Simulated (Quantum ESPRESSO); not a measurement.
# BAs (F-43m): converging a phonon run, part 2 of 4

Wanted: convergence of the phonon frequencies of BAs (F-43m).

Quantum ESPRESSO 7.5; DFT LDA, scalar-relativistic, plane waves, PseudoDojo norm-conserving pseudopotentials.

So far. Step 2 (A probe with smearing): A gap of 1.2 eV opens on this mesh, so the crystal is taken as an insulator; the start stands at -3.9 GPa. Step 4 (Ground state): The cell stands at -0.009 GPa, close enough for phonons. The relaxed cell has a = 4.732 Å (conventional setting).

### 5. Linear response at Γ

At q = 0 one unit cell holds all displacements; symmetry groups them into irreducible representations that are solved one by one. The response to a field gives ε∞ and the Born charges, which polar modes need.

Contents of ph.in:

```
phonons
&inputph
   prefix = 'x'
   outdir = './tmp'
   fildyn = 'g.dyn'
   tr2_ph = 1.0d-18
   epsil = .true.
/
0.000000000000 0.000000000000 0.000000000000
```

Run with:

```console
$ OMP_NUM_THREADS=1 mpirun -n 4 ph.x -nk 4 -in ph.in > ph.out
```

Output:

```text
[banners, grids, parts of the stress and lines that vanish by symmetry left out]
[banner, memory and clock lines left out]
Program PHONON v.7.5

     ./tmp/x.save/

     IMPORTANT: XC functional enforced from input :
     Exchange-correlation= PW
                           (   1   4   0   0   0   0   0)
     Any further DFT definition will be discarded
     Please, verify this is what you really want

     G-vector sticks info

     Reading collected, re-writing distributed wavefunctions in ./tmp/

     Number and degeneracy of irreps per q-point
       N         xq(1)         xq(2)         xq(3)   N irreps
       1   0.000000000   0.000000000   0.000000000       2
        3   3

     Calculation of q =    0.0000000   0.0000000   0.0000000

     phonons

     bravais-lattice index     =            0
     lattice parameter (alat)  =       6.3229  a.u.
     unit-cell volume          =     178.7479 (a.u.)^3
     number of atoms/cell      =            2
     number of atomic types    =            2
     kinetic-energy cut-off    =      88.0000  Ry
     charge density cut-off    =     352.0000  Ry
     convergence threshold     =      1.0E-18
     beta                      =       0.7000
     number of iterations used =            4
     Exchange-correlation= PW
                           (   1   4   0   0   0   0   0)

     celldm(1)=    6.32293  celldm(2)=    0.00000  celldm(3)=    0.00000
     celldm(4)=    0.00000  celldm(5)=    0.00000  celldm(6)=    0.00000

     crystal axes: (cart. coord. in units of alat)
               a(1) = ( -0.7071  0.0000  0.7071 )
               a(2) = (  0.0000  0.7071  0.7071 )
               a(3) = ( -0.7071  0.7071  0.0000 )

     reciprocal axes: (cart. coord. in units 2 pi/alat)
               b(1) = ( -0.7071 -0.7071  0.7071 )
               b(2) = (  0.7071  0.7071  0.7071 )
               b(3) = ( -0.7071  0.7071 -0.7071 )

     Atoms inside the unit cell:

     Cartesian axes

     site n.  atom      mass           positions (alat units)
        1  B      10.8100   tau(    1) = (    0.00000    0.00000    0.00000  )
        2  As     74.9216   tau(    2) = (   -0.35355    0.35355    0.35355  )

     Computing dynamical matrix for
                    q = (   0.0000000   0.0000000   0.0000000 )

     25 Sym.Ops. (with q -> -q+G )

     G cutoff =  356.4677  (  19891 G-vectors)     FFT grid: ( 40, 40, 40)
     number of k points=    72
                       cart. coord. in units 2pi/alat
        k(    1) = (   0.0000000   0.0000000   0.0000000), wk =   0.0011574
        k(    2) = (  -0.0589256   0.0589256  -0.0589256), wk =   0.0092593
        k(    3) = (  -0.1178511   0.1178511  -0.1178511), wk =   0.0092593
        [... further k-points left out ...]

     PseudoPot. # 1 for B  read from file:
     ./pseudo/B.upf
     Pseudo is Norm-conserving + core correction, Zval =  3.0
     Using radial grid of 1498 points,  4 beta functions with:
                l(1) =   0
                l(2) =   0
                l(3) =   1
                l(4) =   1

     PseudoPot. # 2 for As read from file:
     ./pseudo/As.upf
     Pseudo is Norm-conserving + core correction, Zval = 15.0
     Using radial grid of 1326 points,  6 beta functions with:
                l(1) =   0
                l(2) =   0
                l(3) =   1
                l(4) =   1
                l(5) =   2
                l(6) =   2

     Mode symmetry, T_d (-43m)  point group:

     Electric field:
     Dielectric constant
     Born effective charges as d Force / d E

     Atomic displacements:
     There are    2 irreducible representations

     Representation     1      3 modes -  To be done

     Representation     2      3 modes -  To be done

     Alpha used in Ewald sum =   2.8000

     Electric Fields Calculation

      iter #   1   av.it.:   8.1
      thresh= 1.000E-02 alpha_mix =  0.700 |ddv_scf|^2 =  9.277E-08

      iter #   2   av.it.:  14.7
      thresh= 3.046E-05 alpha_mix =  0.700 |ddv_scf|^2 =  3.880E-09

      iter #   3   av.it.:  15.3
      thresh= 6.229E-06 alpha_mix =  0.700 |ddv_scf|^2 =  2.736E-10

      iter #   4   av.it.:  14.9
      thresh= 1.654E-06 alpha_mix =  0.700 |ddv_scf|^2 =  2.568E-12

      iter #   5   av.it.:  14.6
      thresh= 1.603E-07 alpha_mix =  0.700 |ddv_scf|^2 =  1.320E-13

      iter #   6   av.it.:  14.7
      thresh= 3.633E-08 alpha_mix =  0.700 |ddv_scf|^2 =  5.598E-16

      iter #   7   av.it.:  14.6
      thresh= 2.366E-09 alpha_mix =  0.700 |ddv_scf|^2 =  2.869E-17

      iter #   8   av.it.:  14.9
      thresh= 5.356E-10 alpha_mix =  0.700 |ddv_scf|^2 =  3.021E-20

     End of electric fields calculation

          Dielectric constant in cartesian axis

          (       9.634004381      -0.000000000       0.000000000 )
          (       0.000000000       9.634004381      -0.000000000 )
          (      -0.000000000      -0.000000000       9.634004381 )

          Effective charges (d Force / dE) in cartesian axis without acoustic sum rule applied (asr)

           atom    1  B     Mean Z*:       -0.54086
      Ex  (       -0.54086       -0.00000       -0.00000 )
      Ey  (       -0.00000       -0.54086       -0.00000 )
      Ez  (        0.00000        0.00000       -0.54086 )
           atom    2  As    Mean Z*:        0.53610
      Ex  (        0.53610        0.00000        0.00000 )
      Ey  (        0.00000        0.53610        0.00000 )
      Ez  (       -0.00000        0.00000        0.53610 )

          Effective charges Sum: Mean:       -0.00476
             -0.00476        0.00000       -0.00000
              0.00000       -0.00476        0.00000
              0.00000        0.00000       -0.00476

          Effective charges (d Force / dE) in cartesian axis with asr applied:
           atom    1  B     Mean Z*:       -0.53848
      E*x (       -0.53848       -0.00000       -0.00000 )
      E*y (       -0.00000       -0.53848       -0.00000 )
      E*z (        0.00000       -0.00000       -0.53848 )
           atom    2  As    Mean Z*:        0.53848
      E*x (        0.53848        0.00000        0.00000 )
      E*y (        0.00000        0.53848        0.00000 )
      E*z (       -0.00000        0.00000        0.53848 )

     Representation #   1 modes #   1   2   3

     Self-consistent Calculation

      iter #   1   av.it.:  10.9
      thresh= 1.000E-02 alpha_mix =  0.700 |ddv_scf|^2 =  6.853E-06

      iter #   2   av.it.:  15.5
      thresh= 2.618E-04 alpha_mix =  0.700 |ddv_scf|^2 =  1.024E-06

      iter #   3   av.it.:  15.0
      thresh= 1.012E-04 alpha_mix =  0.700 |ddv_scf|^2 =  1.072E-09

      iter #   4   av.it.:  14.9
      thresh= 3.274E-06 alpha_mix =  0.700 |ddv_scf|^2 =  2.366E-11

      iter #   5   av.it.:  13.9
      thresh= 4.865E-07 alpha_mix =  0.700 |ddv_scf|^2 =  4.924E-13

      iter #   6   av.it.:  14.8
      thresh= 7.017E-08 alpha_mix =  0.700 |ddv_scf|^2 =  4.121E-15

      iter #   7   av.it.:  14.0
      thresh= 6.420E-09 alpha_mix =  0.700 |ddv_scf|^2 =  1.365E-16

      iter #   8   av.it.:  14.7
      thresh= 1.168E-09 alpha_mix =  0.700 |ddv_scf|^2 =  8.218E-19

     End of self-consistent calculation

     Convergence has been achieved

     Representation #   2 modes #   4   5   6

     Self-consistent Calculation

      iter #   1   av.it.:   6.9
      thresh= 1.000E-02 alpha_mix =  0.700 |ddv_scf|^2 =  2.847E-08

      iter #   2   av.it.:  14.6
      thresh= 1.687E-05 alpha_mix =  0.700 |ddv_scf|^2 =  1.878E-10

      iter #   3   av.it.:  15.2
      thresh= 1.370E-06 alpha_mix =  0.700 |ddv_scf|^2 =  1.408E-11

      iter #   4   av.it.:  15.1
      thresh= 3.752E-07 alpha_mix =  0.700 |ddv_scf|^2 =  1.266E-12

      iter #   5   av.it.:  15.0
      thresh= 1.125E-07 alpha_mix =  0.700 |ddv_scf|^2 =  2.514E-15

      iter #   6   av.it.:  15.1
      thresh= 5.014E-09 alpha_mix =  0.700 |ddv_scf|^2 =  2.851E-17

      iter #   7   av.it.:  15.0
      thresh= 5.340E-10 alpha_mix =  0.700 |ddv_scf|^2 =  8.238E-19

     End of self-consistent calculation

     Convergence has been achieved

     Number of q in the star =    1
     List of q in the star:
          1   0.000000000   0.000000000   0.000000000

          Dielectric constant in cartesian axis

          (       9.634004381      -0.000000000       0.000000000 )
          (       0.000000000       9.634004381      -0.000000000 )
          (      -0.000000000      -0.000000000       9.634004381 )

          Effective charges (d Force / dE) in cartesian axis without acoustic sum rule applied (asr)

           atom    1  B     Mean Z*:       -0.54086
      Ex  (       -0.54086       -0.00000       -0.00000 )
      Ey  (       -0.00000       -0.54086       -0.00000 )
      Ez  (        0.00000        0.00000       -0.54086 )
           atom    2  As    Mean Z*:        0.53610
      Ex  (        0.53610        0.00000        0.00000 )
      Ey  (        0.00000        0.53610        0.00000 )
      Ez  (       -0.00000        0.00000        0.53610 )

          Effective charges Sum: Mean:       -0.00476
             -0.00476        0.00000       -0.00000
              0.00000       -0.00476        0.00000
              0.00000        0.00000       -0.00476

          Effective charges (d Force / dE) in cartesian axis with asr applied:
           atom    1  B     Mean Z*:       -0.53848
      E*x (       -0.53848       -0.00000       -0.00000 )
      E*y (       -0.00000       -0.53848       -0.00000 )
      E*z (        0.00000       -0.00000       -0.53848 )
           atom    2  As    Mean Z*:        0.53848
      E*x (        0.53848        0.00000        0.00000 )
      E*y (        0.00000        0.53848        0.00000 )
      E*z (       -0.00000        0.00000        0.53848 )

     Diagonalizing the dynamical matrix

     q = (    0.000000000   0.000000000   0.000000000 )

 **************************************************************************
     freq (    1) =       0.099910 [THz] =       3.332656 [cm-1]
     freq (    2) =       0.099910 [THz] =       3.332656 [cm-1]
     freq (    3) =       0.099910 [THz] =       3.332656 [cm-1]
     freq (    4) =      21.003257 [THz] =     700.593258 [cm-1]
     freq (    5) =      21.003257 [THz] =     700.593258 [cm-1]
     freq (    6) =      21.003257 [THz] =     700.593258 [cm-1]
 **************************************************************************

     Mode symmetry, T_d (-43m)  point group:

     freq (   1-   3) =          3.3  [cm-1]   --> T_2  G_15 P_4   I+R
     freq (   4-   6) =        700.6  [cm-1]   --> T_2  G_15 P_4   I+R
```

Wall time 3.8 min (4 MPI ranks of Arm Neoverse V1, shared host); 15 min of CPU time.

This step gave:

| Property | Result |
| --- | --- |
| miss of the charge sum rule | 0.004760 e |
| largest acoustic frequency at the zone centre before the sum rule | 3.33 cm⁻¹ |
| highest optical zone-centre mode (no LO-TO term) | 700.6 cm⁻¹ |
| lowest optical zone-centre mode | 700.6 cm⁻¹ |
| mean high-frequency dielectric constant | 9.634 |
| largest Born charge in size (third of the trace) | 0.5409 e |

Born charge (rows field, columns displacement), before the sum rule (e), principal values of the symmetric part by kind of site:

| atom | atoms with these values | low | middle | high | mean |
| --- | --- | --- | --- | --- | --- |
| B1 | 1 | -0.5409 | -0.5409 | -0.5409 | -0.5409 |
| As2 | 1 | 0.5361 | 0.5361 | 0.5361 | 0.5361 |

In full for As2:

```
0.5361 0.0000 0.0000
0.0000 0.5361 0.0000
0.0000 0.0000 0.5361
```

High-frequency dielectric tensor:

```
9.63 0.00 0.00
0.00 9.63 0.00
0.00 0.00 9.63
```

The acoustic modes at Γ come out as far as 3.3 cm⁻¹ from zero, where they should vanish, a small numerical error; the Born charges miss their sum rule by 0.0048 e, which is good.

### 6. Zone-centre analysis

A rigid shift of the crystal must cost nothing, but grids and finite bases break this; the acoustic sum rule is imposed before the matrix is diagonalised again. With Born charges the intensities follow, and the static dielectric tensor.

Contents of dynmat.in:

```
&input
   fildyn = 'g.dyn'
   asr = 'simple'
   fileig = 'dynmat.eig'
   lperm = .true.
/
```

Run with:

```console
$ dynmat.x -in dynmat.in > dynmat.out
```

Output:

```text
[banner, memory and clock lines left out]
Program DYNMAT v.7.5

     Reading Dynamical Matrix from file g.dyn
     ...Force constants read
     ...epsilon and Z* read
     A direction for q was not specified:TO-LO splitting will be absent

     Polarizability (A^3 units)
     multiply by 0.257865 for Clausius-Mossotti correction
        18.198967    0.000000   -0.000000
        -0.000000   18.198967   -0.000000
         0.000000   -0.000000   18.198967

     IR activities are in (D/A)^2/amu units

# mode   [cm-1]    [THz]      IR
    1      0.00    0.0000    0.0000
    2      0.00    0.0000    0.0000
    3      0.00    0.0000    0.0000
    4    700.58   21.0028    0.7081
    5    700.58   21.0028    0.7081
    6    700.58   21.0028    0.7081

Electronic dielectric permittivity tensor (relative, adimensional)
         9.634004    0.000000   -0.000000
        -0.000000    9.634004   -0.000000
         0.000000   -0.000000    9.634004

 ... with zone-center polar mode contributions
         9.750180    0.000000    0.000000
         0.000000    9.750180    0.000000
         0.000000    0.000000    9.750180
```

Elapsed: 0.47 s, on 1 thread.

This step gave:

```
mean static dielectric constant : 9.750
```

Unit eigenvectors of the mass-weighted matrix after the sum rule; no LO-TO term. The modes at Γ (shares of kinetic energy by element, %):

| mode | frequency (cm⁻¹) | symmetry | B % | As % |
| --- | --- | --- | --- | --- |
| 1 | 0.0 | acoustic | 13 | 87 |
| 2 | 0.0 | acoustic | 13 | 87 |
| 3 | 0.0 | acoustic | 13 | 87 |
| 4 | 700.6 | T2 | 87 | 13 |
| 5 | 700.6 | T2 | 87 | 13 |
| 6 | 700.6 | T2 | 87 | 13 |

Displacements in mode 4 (700.6 cm⁻¹), the largest set to 1:
```
B1   0.00  0.00  1.00
As2  0.00  0.00 -0.14
```

Degenerate modes summed, no LO-TO term. Lines of the infrared spectrum (strongest = 100):

| position (cm⁻¹) | lines merged | label | IR intensity, relative |
| --- | --- | --- | --- |
| 701 | 3 | T2 | 100 |

Static dielectric tensor (ions relaxed, fixed cell):

```
9.75 0.00 0.00
0.00 9.75 0.00
0.00 0.00 9.75
```

The rule moves no optical mode by more than 0.1 cm⁻¹.

### 7. Modes along a direction of q (1 0 0)

A longitudinal polar mode sets up a macroscopic field that stiffens it; the term hangs on the direction from which q goes to zero.

Contents of dynmat.in:

```
&input
   fildyn = 'g.dyn'
   asr = 'simple'
   fileig = 'dynmat.eig'
   q(1) = 1.0
   q(2) = 0.0
   q(3) = 0.0
/
```

Run with:

```console
$ dynmat.x -in dynmat.in > dynmat.out
```

Output:

```text
[banner, memory and clock lines left out]
Program DYNMAT v.7.5

     Reading Dynamical Matrix from file g.dyn
     ...Force constants read
     ...epsilon and Z* read

     Polarizability (A^3 units)
     multiply by 0.257865 for Clausius-Mossotti correction
        18.198967    0.000000   -0.000000
        -0.000000   18.198967   -0.000000
         0.000000   -0.000000   18.198967

     IR activities are in (D/A)^2/amu units

# mode   [cm-1]    [THz]      IR
    1     -0.00   -0.0000    0.0000
    2     -0.00   -0.0000    0.0000
    3      0.00    0.0000    0.0000
    4    700.58   21.0028    0.7081
    5    700.58   21.0028    0.7081
    6    704.79   21.1291    0.7081
```

It took 0.45 s on 1 thread.

Read from the output:

```
highest mode moved by the LO-TO term : 704.8 cm⁻¹
```

Zone-centre frequencies as printed; negative means imaginary. Modes:

| mode | frequency (cm⁻¹) |
| --- | --- |
| 1 | 0 |
| 2 | 0 |
| 3 | 0 |
| 4 | 700.6 |
| 5 | 700.6 |
| 6 | 704.8 |

The field moves one mode, from 701 to 705 cm⁻¹; the others stay.

### 8. Ground state, k mesh 4×4×4

The response is a sum over the zone, so the k mesh is scanned at a fixed cell.

Contents of scf.in:

```
&control
   calculation = 'scf'
   prefix = 'x'
   outdir = './tmp'
   pseudo_dir = './pseudo'
   tprnfor = .true.
   tstress = .true.
/
&system
   ibrav = 0
   nat = 2
   ntyp = 2
   ecutwfc = 88.0
   occupations = 'fixed'
   nbnd = 11
/
&electrons
   conv_thr = 1.0d-12
   mixing_beta = 0.7
   electron_maxstep = 100
/
ATOMIC_SPECIES
 B      10.8100  B.upf
 As     74.9216  As.upf
CELL_PARAMETERS angstrom
    -2.365945728    0.000000000    2.365945728
     0.000000000    2.365945728    2.365945728
    -2.365945728    2.365945728    0.000000000
ATOMIC_POSITIONS crystal
 B      0.000000000   0.000000000   0.000000000
 As     0.250000000   0.250000000   0.250000000
K_POINTS automatic
 4 4 4 0 0 0
```

Run with:

```console
$ OMP_NUM_THREADS=1 mpirun -n 4 pw.x -nk 4 -in scf.in > scf.out
```

Output:

```text
[banners, grids, parts of the stress and lines that vanish by symmetry left out]
[banner, memory and clock lines left out]
Program PWSCF v.7.5

[...]
kinetic-energy cutoff     =      88.0000  Ry
     charge density cutoff     =     352.0000  Ry
     scf convergence threshold =      1.0E-12
[...]
Exchange-correlation= SLA  PW   NOGX NOGC
                           (   1   4   0   0   0   0   0)
[...]
24 Sym. Ops. (no inversion) found
[...]
number of k points=     8
[...]
End of self-consistent calculation
[...]
highest occupied, lowest unoccupied level (ev):    11.5633   12.8639
!    total energy              =    -217.85757959 Ry
[...]
convergence has been achieved in  10 iterations
[...]
atom    1 type  1   force =     0.00000000   -0.00000000    0.00000000
     atom    2 type  2   force =    -0.00000000    0.00000000   -0.00000000
     Total force =     0.000000     Total SCF correction =     0.000000
[...]
total   stress  (Ry/bohr**3)                   (kbar)     P=        6.00
[...]
XML data file, charge density, pseudopotentials, collected wavefunctions
```

Wall time 2.1 s (4 MPI ranks).

### 9. Zone-centre response, k mesh 4×4×4

It starts from a fresh copy of the ground state of step 8.

ph.in: that of step 5 with these lines changed.

```diff
@@ -4,3 +4,3 @@
    outdir = './tmp'
-   fildyn = 'g.dyn'
+   fildyn = 's.dyn'
    tr2_ph = 1.0d-18
```

Run with:

```console
$ OMP_NUM_THREADS=1 mpirun -n 4 ph.x -nk 4 -in ph.in > ph.out
```

Output:

```text
[banners, grids, parts of the stress and lines that vanish by symmetry left out]
[banner, memory and clock lines left out]
Program PHONON v.7.5

[...]
Exchange-correlation= PW
                           (   1   4   0   0   0   0   0)
[...]
kinetic-energy cut-off    =      88.0000  Ry
     charge density cut-off    =     352.0000  Ry
     convergence threshold     =      1.0E-18
[...]
Exchange-correlation= PW
                           (   1   4   0   0   0   0   0)
[...]
q = (   0.0000000   0.0000000   0.0000000 )
     25 Sym.Ops. (with q -> -q+G )
     G cutoff =  356.4677  (  19891 G-vectors)     FFT grid: ( 40, 40, 40)
     number of k points=     8
[...]
Mode symmetry, T_d (-43m)  point group:
[...]
Dielectric constant
[...]
End of electric fields calculation
          Dielectric constant in cartesian axis
          (      14.764303758       0.000000000       0.000000000 )
[...]
Ey  (       -0.00000       -1.28571       -0.00000 )
      Ez  (        0.00000       -0.00000       -1.28571 )
           atom    2  As    Mean Z*:       -0.32166
      Ex  (       -0.32166        0.00000        0.00000 )
      Ey  (        0.00000       -0.32166       -0.00000 )
      Ez  (        0.00000       -0.00000       -0.32166 )
          Effective charges Sum: Mean:       -1.60737
[...]
Effective charges (d Force / dE) in cartesian axis with asr applied:
           atom    1  B     Mean Z*:       -0.48202
[...]
atom    2  As    Mean Z*:        0.48202
[...]
q = (    0.000000000   0.000000000   0.000000000 )
[...]
freq (    1) =       0.129968 [THz] =       4.335267 [cm-1]
     freq (    2) =       0.129968 [THz] =       4.335267 [cm-1]
     freq (    3) =       0.129968 [THz] =       4.335267 [cm-1]
     freq (    4) =      21.435509 [THz] =     715.011602 [cm-1]
     freq (    5) =      21.435509 [THz] =     715.011602 [cm-1]
     freq (    6) =      21.435509 [THz] =     715.011602 [cm-1]
[...]
Mode symmetry, T_d (-43m)  point group:
     freq (   1-   3) =          4.3  [cm-1]   --> T_2  G_15 P_4   I+R
     freq (   4-   6) =        715.0  [cm-1]   --> T_2  G_15 P_4   I+R
```

The job ended after 28 s (4 MPI ranks; 1.8 min of CPU time).

### 10. Self-consistent run for the response, k mesh 6×6×6

scf.in: that of step 8 with these lines changed.

```diff
@@ -32,2 +32,2 @@
 K_POINTS automatic
- 4 4 4 0 0 0
+ 6 6 6 0 0 0
```

Run with:

```console
$ OMP_NUM_THREADS=1 mpirun -n 4 pw.x -nk 4 -in scf.in > scf.out
```

Output:

```text
[banners, grids, parts of the stress and lines that vanish by symmetry left out]
[banner, memory and clock lines left out]
Program PWSCF v.7.5

[...]
kinetic-energy cutoff     =      88.0000  Ry
     charge density cutoff     =     352.0000  Ry
     scf convergence threshold =      1.0E-12
[...]
Exchange-correlation= SLA  PW   NOGX NOGC
                           (   1   4   0   0   0   0   0)
[...]
24 Sym. Ops. (no inversion) found
[...]
number of k points=    16
[...]
End of self-consistent calculation
[...]
highest occupied, lowest unoccupied level (ev):    11.5298   12.7492
!    total energy              =    -217.86954851 Ry
[...]
convergence has been achieved in  11 iterations
[...]
atom    1 type  1   force =     0.00000000    0.00000000    0.00000000
     atom    2 type  2   force =     0.00000000    0.00000000    0.00000000
     Total force =     0.000000     Total SCF correction =     0.000000
[...]
total   stress  (Ry/bohr**3)                   (kbar)     P=        0.33
[...]
XML data file, charge density, pseudopotentials, collected wavefunctions
```

Run time: 3.3 s. Hardware: 4 MPI ranks.

(Continued in part 3 of 4.)

[Host names and launcher messages were left out of these logs when they were recorded.]

[Logs are printed without paths, hosts, clocks, repeated set-up lines and the standing remarks that a program may print on its own settings, such as how far it seeks lower states.]

[Hosts, paths, dates, database ids (printed as entryN), source tags and the programs' standing remarks are cut or masked in the printed files.]
